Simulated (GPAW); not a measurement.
# AlN: convergence and level of theory in optics, part 2 of 2

How far do the settings move the optical read-outs of AlN?

GPAW 26.7.0; DFT, LDA, plane-wave PAW (GPAW data sets), scalar-relativistic, RPA, optical limit.

So far, electronic dielectric constant ε∞, mean over x, y and z (by symmetry where fewer were run): step 4 (dielectric function, RPA) 4.49.

**8. ALDA kernel**

The adiabatic LDA kernel adds short-range exchange and correlation to the response; in crystals it binds no excitons.

This step: DFT, LDA, plane-wave PAW (GPAW data sets), scalar-relativistic, linear-response TDDFT with the ALDA kernel, optical limit (GPAW 26.7.0).

df.py

```python
from gpaw.response.df import DielectricFunction

df = DielectricFunction('full.gpw', frequencies={'type': 'nonlinear', 'domega0': 0.03, 'omega2': 8},
                        ecut=80,
                        eta=0.1,
                        nbands=17,
                        txt='df.txt')
for direction in ['x']:
    df.get_dielectric_function(xc='ALDA', direction=direction, filename=f'df_{direction}.csv')
```

The run is started by

```console
> OMP_NUM_THREADS=1 python df.py
```

Numbers of over 12 decimals in the logs are rounded to 6 here.

What it wrote:

```text
Using integrator: PointIntegrator
NonLinearFrequencyDescriptor(from 0.000 to 50.622 eV, 467 points)
Nonperiodic BCs:  [False False False]
Using integrator: PointIntegrator
NonLinearFrequencyDescriptor(from 0.000 to 50.622 eV, 467 points)
Nonperiodic BCs:  [False False False]

Calculating chi0 body with:
    Ground state adapter containing:
    Number of spins: 1
    Number of kpoints: 4096
    Number of irreducible kpoints: 145
    Number of completely occupied states: 4
    Number of partially occupied states: 4

    Linear response parametrization:
    q_c: [0.0, 0.0, 0.0]
[...]
Calculating chi0 optical extensions with:
    Ground state adapter containing:
    Number of spins: 1
    Number of kpoints: 4096
    Number of irreducible kpoints: 145
    Number of completely occupied states: 4
    Number of partially occupied states: 4

    Linear response parametrization:
    Number of frequency points: 467
    Planewave cutoff: 80.0
    Number of bands: 17
    Number of planewaves: 27
    Broadening (eta): 0.1
Integrating chi0 head and wings.

Symmetries of q_c:
    Direct symmetries (Uq -> q): 24
    Indirect symmetries (TUq -> q): 24
In total 48 allowed symmetries.

145 groups of equivalent kpoints. 96.4599609375% reduction.

Integral kind: spectral function wings
```

Elapsed: 5.1 s, on 1 thread of Arm Neoverse V1, shared host; peak memory 0.36 GiB.

Read-outs, printed or worked out from the files:

- electronic dielectric constant ε∞, mean over x, y and z (by symmetry where fewer were run): 4.692
- main peak of Im epsilon, first axis: 7.527 eV

The Im ε has structure finer than the step of the table below, so its rows give means over 0.5 eV, whole bins alone (the curve runs from 0 to 15.0 eV). Peaks (eV: height): base run 7.61: 8.12, 9.82: 4.77, 11.03: 4.95, 12.75: 5.01; ALDA kernel 6.82: 8.14, 7.55: 8.42, 9.82: 4.70, 11.03: 5.27, 12.75: 5.25.

The runs together. Im ε against photon energy; means over each step:

| photon energy (eV) | base run | ALDA kernel |
| --- | --- | --- |
| 0.5 | 0.00548 | 0.00605 |
| 1.0 | 0.0113 | 0.0125 |
| 1.5 | 0.0181 | 0.0200 |
| 2.0 | 0.0263 | 0.0293 |
| 2.5 | 0.0375 | 0.0418 |
| 3.0 | 0.0543 | 0.0609 |
| 3.5 | 0.0866 | 0.0978 |
| 4.0 | 0.238 | 0.270 |
| 4.5 | 0.787 | 0.906 |
| 5.0 | 1.67 | 1.96 |
| 5.5 | 2.74 | 3.29 |
| 6.0 | 3.93 | 4.68 |
| 6.5 | 4.80 | 5.75 |
| 7.0 | 6.63 | 7.40 |
| 7.5 | 7.50 | 7.92 |
| 8.0 | 7.10 | 6.93 |
| 8.5 | 3.84 | 3.69 |
| 9.0 | 2.78 | 2.84 |
| 9.5 | 4.13 | 4.19 |
| 10.0 | 4.30 | 4.18 |
| 10.5 | 4.21 | 4.32 |
| 11.0 | 4.59 | 4.90 |
| 11.5 | 4.30 | 4.51 |
| 12.0 | 4.17 | 4.45 |
| 12.5 | 4.62 | 4.92 |
| 13.0 | 4.40 | 4.44 |
| 13.5 | 3.39 | 3.39 |
| 14.0 | 3.05 | 3.03 |
| 14.5 | 2.84 | 2.77 |

ε∞ goes from 4.49 to 4.69 and the main peak goes from 7.60 to 7.53 eV, at about the same cost with the bands' step included (this step alone took 5.1 s, against 4.3 s).

**9. Coarser mesh, 8×8×8**

The spectrum is a sum over the zone, so the mesh is the first thing to converge.

This step: DFT, LDA, plane-wave PAW (GPAW data sets), scalar-relativistic, bands at fixed density (GPAW 26.7.0).

nscf.py

```python
from ase.dft.bandgap import bandgap
from gpaw import GPAW, FermiDirac

calc = GPAW('gs.gpw').fixed_density(kpts={'size': (8, 8, 8), 'gamma': True}, nbands=23, convergence={'bands': 17},
                                    occupations=FermiDirac(0.001), txt='nscf.txt')
print('gap (eV)', bandgap(calc, output=None)[0])
print('direct gap (eV)', bandgap(calc, direct=True, output=None)[0])
print('top band over the Fermi level (eV)', min(calc.get_eigenvalues(kpt=k)[16] for k in range(len(calc.get_ibz_k_points()))) - calc.get_fermi_level())
calc.write('full.gpw', mode='all')
```

The run is started by

```console
> OMP_NUM_THREADS=1 python nscf.py
```

What it wrote:

```text
Diagonalizing LCAO Hamiltonian
Converting LCAO to pw mode
convergence criteria:
- Maximum integral of absolute [eigenst]ate change: 4e-08 eV^2 / valence electron
maximum number of iterations: 150

SCF iterations
|iter     |      energy | eigst |  dens |
|iter:   1||             | +2.98 |       |
|iter:   2||             | +1.23 |       |
|iter:   3||             | -1.34 |       |
|iter:   4||             | -3.12 |       |
|iter:   5||             | -5.23 |       |
|iter:   6||             | -6.85 |       |
|iter:   7||             | -7.85c|       |
SCF steps: 7
  __  _  _
 | _ |_)|_||  |
 |__||  | ||/\| - 26.7.0

Versions:
  Python: 3.12.14
  ASE:    3.29.0
  Numpy:  2.5.5
  Scipy:  1.18.1
  Libxc:  7.0.0

Input parameters:
  mode=PW(ecut=450.000000),
  convergence={'bands': 17},
  gpts=array([16, 16, 16]),
  kpts=MonkhorstPack(size=(8, 8, 8), gamma=True),
  maxiter=150,
  nbands=23,
  occupations=Occupations(name='fermi-dirac', width=0.001, fixmagmom=False),
  parallel={},
  xc=XC(name='LDA')

--- standard output ---
gap (eV) 3.168948
direct gap (eV) 4.082440
top band over the Fermi level (eV) 29.270632
```

It took 5 s on 1 thread; peak memory 0.13 GiB.

Against step 3 (now k-mesh 8×8×8), the gap on the k-mesh stays at 3.17 eV.

**10. Dielectric function on the coarser mesh, 8×8×8**

This step: DFT, LDA, plane-wave PAW (GPAW data sets), scalar-relativistic, RPA, optical limit (GPAW 26.7.0).

df.py: that of step 8 with these lines changed.

```diff
@@ -8,2 +8,2 @@
 for direction in ['x']:
-    df.get_dielectric_function(xc='ALDA', direction=direction, filename=f'df_{direction}.csv')
+    df.get_dielectric_function(xc='RPA', direction=direction, filename=f'df_{direction}.csv')
```

The run is started by

```console
> OMP_NUM_THREADS=1 python df.py
```

What it wrote:

```text
Using integrator: PointIntegrator
NonLinearFrequencyDescriptor(from 0.000 to 50.622 eV, 467 points)
Nonperiodic BCs:  [False False False]
Using integrator: PointIntegrator
NonLinearFrequencyDescriptor(from 0.000 to 50.622 eV, 467 points)
Nonperiodic BCs:  [False False False]

Calculating chi0 body with:
    Ground state adapter containing:
    Number of spins: 1
    Number of kpoints: 512
    Number of irreducible kpoints: 29
    Number of completely occupied states: 4
    Number of partially occupied states: 4

    Linear response parametrization:
    q_c: [0.0, 0.0, 0.0]
[...]
Calculating chi0 optical extensions with:
    Ground state adapter containing:
    Number of spins: 1
    Number of kpoints: 512
    Number of irreducible kpoints: 29
    Number of completely occupied states: 4
    Number of partially occupied states: 4

    Linear response parametrization:
    Number of frequency points: 467
    Planewave cutoff: 80.0
    Number of bands: 17
    Number of planewaves: 27
    Broadening (eta): 0.1
Integrating chi0 head and wings.

Symmetries of q_c:
    Direct symmetries (Uq -> q): 24
    Indirect symmetries (TUq -> q): 24
In total 48 allowed symmetries.

29 groups of equivalent kpoints. 94.3359375% reduction.

Integral kind: spectral function wings
```

Run time: 2.4 s. Hardware: 1 thread; peak memory 0.2 GiB.

Numbers from this step:

| Quantity | Value |
| --- | --- |
| electronic dielectric constant ε∞, mean over x, y and z (by symmetry where fewer were run) | 4.509 |

The sum runs over mesh points 0.31 Å⁻¹ apart with no interpolation, so peaks are partly noise of the mesh and static values carry its error.

The Im ε has structure finer than the step of the table below, so its rows give means over 0.5 eV, whole bins alone (the curve runs from 0 to 15.0 eV). Peaks (eV: height): base run 7.61: 8.12, 9.82: 4.77, 11.03: 4.95, 12.75: 5.01; dielectric function on the coarser mesh, 8×8×8 5.66: 6.74, 6.93: 10.5, 7.50: 9.29, 8.27: 7.52, 9.15: 5.62, 10.45: 7.33, 12.34: 6.57.

The runs together. Im ε against photon energy; means over each step:

```csv
photon energy (eV),base run,"dielectric function on the coarser mesh, 8×8×8"
0.5,0.00548,0.00563
1.0,0.0113,0.0117
1.5,0.0181,0.0186
2.0,0.0263,0.0274
2.5,0.0375,0.0394
3.0,0.0543,0.0590
3.5,0.0866,0.109
4.0,0.238,0.588
4.5,0.787,0.368
5.0,1.67,2.17
5.5,2.74,3.41
6.0,3.93,2.59
6.5,4.80,4.64
7.0,6.63,7.74
7.5,7.50,7.56
8.0,7.10,5.97
8.5,3.84,4.07
9.0,2.78,3.75
9.5,4.13,3.38
10.0,4.30,3.70
10.5,4.21,5.63
11.0,4.59,3.74
11.5,4.30,4.36
12.0,4.17,4.37
12.5,4.62,4.94
13.0,4.40,3.58
13.5,3.39,3.98
14.0,3.05,2.94
14.5,2.84,2.70
```

ε∞ goes from 4.49 to 4.51, in 30 % of the base run's time with the bands' step included (this step alone took 2.4 s, against 4.3 s).

**11. Runs side by side**

Missteps, static runs and runs along another axis are left out of this table.

Times include the step that made the bands; memory is that of the last step alone.

Times are for 1 thread of Arm Neoverse V1, shared host. Results by setting:

| no. | run | electronic dielectric constant ε∞, mean over x, y and z (by symmetry where fewer were run) | time | memory (GiB) |
| --- | --- | --- | --- | --- |
| 1 | dielectric function, RPA | 4.487 | 25 s | 0.21 |
| 2 | long-range kernel, α = 0.1 with scissors of 1.5 eV | 4.060 | 25 s | 0.21 |
| 3 | tetrahedron sum | 4.471 | 27 s | 0.22 |
| 4 | ALDA kernel | 4.692 | 26 s | 0.36 |
| 5 | dielectric function on the coarser mesh, 8×8×8 (k not converged) | 4.509 | 7.4 s | 0.2 |

**12. Outcome**

- electronic dielectric constant ε∞, mean over x, y and z (by symmetry where fewer were run) (RPA): 4.49
- main peak of Im epsilon, first axis: 7.60 eV

In words: ε∞, missteps apart, moves most in “long-range kernel, α = 0.1 with scissors of 1.5 eV” (-10 %) and “ALDA kernel” (+5 %). It changes by under 1 % in “dielectric function on the coarser mesh, 8×8×8” and “tetrahedron sum”. On the mesh the gap is 3.17 eV and the least direct gap 4.08 eV, so on this mesh the band edges lie at different points. Across the runs of step 11 the electronic dielectric constant ε∞, mean over x, y and z (by symmetry where fewer were run) runs from 4.06 (long-range kernel, α = 0.1 with scissors of 1.5 eV) to 4.69 (ALDA kernel). In the base spectrum excitons and phonon-assisted transitions are missing; LDA gaps are as a rule too small, which pulls the onset down and ε∞ up. Long-range and bootstrap kernels model the attraction of electron and hole only roughly. The sum runs over mesh points, so small or evenly spaced maxima can still be ripples of the mesh.

[Machine, clock and banner lines and Python warnings are left out of the logs.]

[Logs are printed without paths, hosts, clocks, repeated set-up lines and the standing remarks that a program may print on its own settings, such as how far it seeks lower states.]

[Hosts, paths, dates, database ids (printed as entryN), source tags and the programs' standing remarks are cut or masked in the printed files.]
